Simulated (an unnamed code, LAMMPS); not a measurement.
**What do other settings change for Al2O3 with crystalline order left by the classical run (115 atoms)?**

Density of this cell: 3.24 g/cm³. The cell holds 115 atoms: 46 Al and 69 O. Cell: a = 10.628 Å, b = 10.628 Å, c = 10.628 Å, α = 90.0°, β = 90.0°, γ = 90.0°. 115 atoms (46 Al, 69 O) placed at random at 3 g/cm³, melted at 5000 K for 10 ps at fixed volume with the Morse and Coulomb pair potential with partial charges (Pedone, Malavasi, Menziani, Cormack and Segre, J. Phys. Chem. B 110, 11780 (2006)). Quenched from 5000 K to 300 K at 25 K/ps and fixed volume, held 10 ps at zero pressure.

Geometry: as built.

Reference run: Kohn-Sham DFT, PBE, PAW (set soft_2), plane waves (unnamed code), cutoff 420 eV, Γ point, fixed occupations.

```
r.m.s. force component                           : 0.9614 eV/Å
pressure                                         : 13.69 GPa
gap (highest filled to lowest empty level) : 3.607 eV
SCF cycles                                       : 10
time                                             : 4.8 s on 8 threads of AMD EPYC 9R45, shared host
```

Q: Estimate how much each variant changes the results, and its time and memory.
- k-mesh 2×2×2
- own harder PAW set (930 eV)
- cutoff 250 eV
- cutoff 200 eV
- functional HSE06
- support functions high
- charge -1 (smearing 0.025 eV, spin polarised)
- functional RPBE
- magnetization.spin_polarized = true, scf.initial_density.chi_scale = 0.3, scf.occupations.method = "cold", scf.occupations.width = 0.15 and starting moments = "other"

Differences are against the plane-wave reference (Kohn-Sham DFT, PBE, PAW (set soft_2), plane waves), whose r.m.s. force component is 0.961 eV/Å. Energies are set beside the reference only for runs with its functional, potentials and electron count. The program adds a Pulay correction for the finite basis to its stress, so pressure follows the cutoff otherwise than in a code without one. Times are for 8 threads of AMD EPYC 9R45, shared host. The reference's time includes ELF and grids, which some other runs skip.

```csv
run,"Δ force, r.m.s. (meV/Å)",share of r.m.s. force (%),Δ energy (meV/atom),Δ pressure (GPa),Δ gap (eV),cycles,time,host memory (GiB)
reference,-,-,-,-,-,10,4.8 s,1.7
k-mesh 2×2×2,1.83,0.191,-0.525,0.0128,0.0025,10,30 s,12
own harder PAW set (930 eV),7.12,0.741,-,0.0693,0.0229,12,16 s,5.8
cutoff 250 eV,150,15.6,1109,3.29,-0.142,10,2.2 s,1.0
cutoff 200 eV,412,42.8,3948,11.3,-0.548,11,2 s,0.85
functional HSE06,97.1,10.1,-,-6.03,1.71,15,47 s,4.0
support functions high,0.797,0.0829,-4.45,-0.012,6.0e-4,17,2.7 min,11
"charge -1 (smearing 0.025 eV, spin polarised)",61.3,6.38,-,-,-,17,9.7 s,2.7
functional RPBE,43.9,4.56,-,4.28,0.146,10,4.2 s,1.7
"magnetization.spin_polarized = true, scf.initial_density.chi_scale = 0.3, scf.occupations.method = "cold", scf.occupations.width = 0.15 and starting moments = "other"",0.006,6.0e-4,0,0,0,15,8.4 s,2.8
```

Among the changes of functional, dispersion, potentials or spin set against this reference that can be judged, functional HSE06 moves the forces most, by 97 meV/Å r.m.s. (10 %). Left aside, for changing more than the model or being in doubt: magnetization.spin_polarized = true, scf.initial_density.chi_scale = 0.3, scf.occupations.method = "cold", scf.occupations.width = 0.15 and starting moments = "other" (0.006 meV/Å). Among numerical settings the force difference runs from 0.80 meV/Å (support functions high) to 412 meV/Å (cutoff 200 eV). At 115 atoms the run with support functions high takes roughly 33 times the time of plane waves (whose run also made extra analyses, so the like-for-like ratio is larger), in 17 SCF cycles against 10. In energy the support functions at preset levels lie below plane waves at 420 eV. Their grid holds more waves than that cutoff, so part of the difference is likely the reference's own basis error. The gap changes by +1.71 eV with HSE06. 

[Logs are printed without paths, hosts, clocks, repeated set-up lines and the standing remarks that a program may print on its own settings, such as how far it seeks lower states.]

[Hosts, paths, dates, database ids (printed as entryN), source tags and the programs' standing remarks are cut or masked in the printed files.]
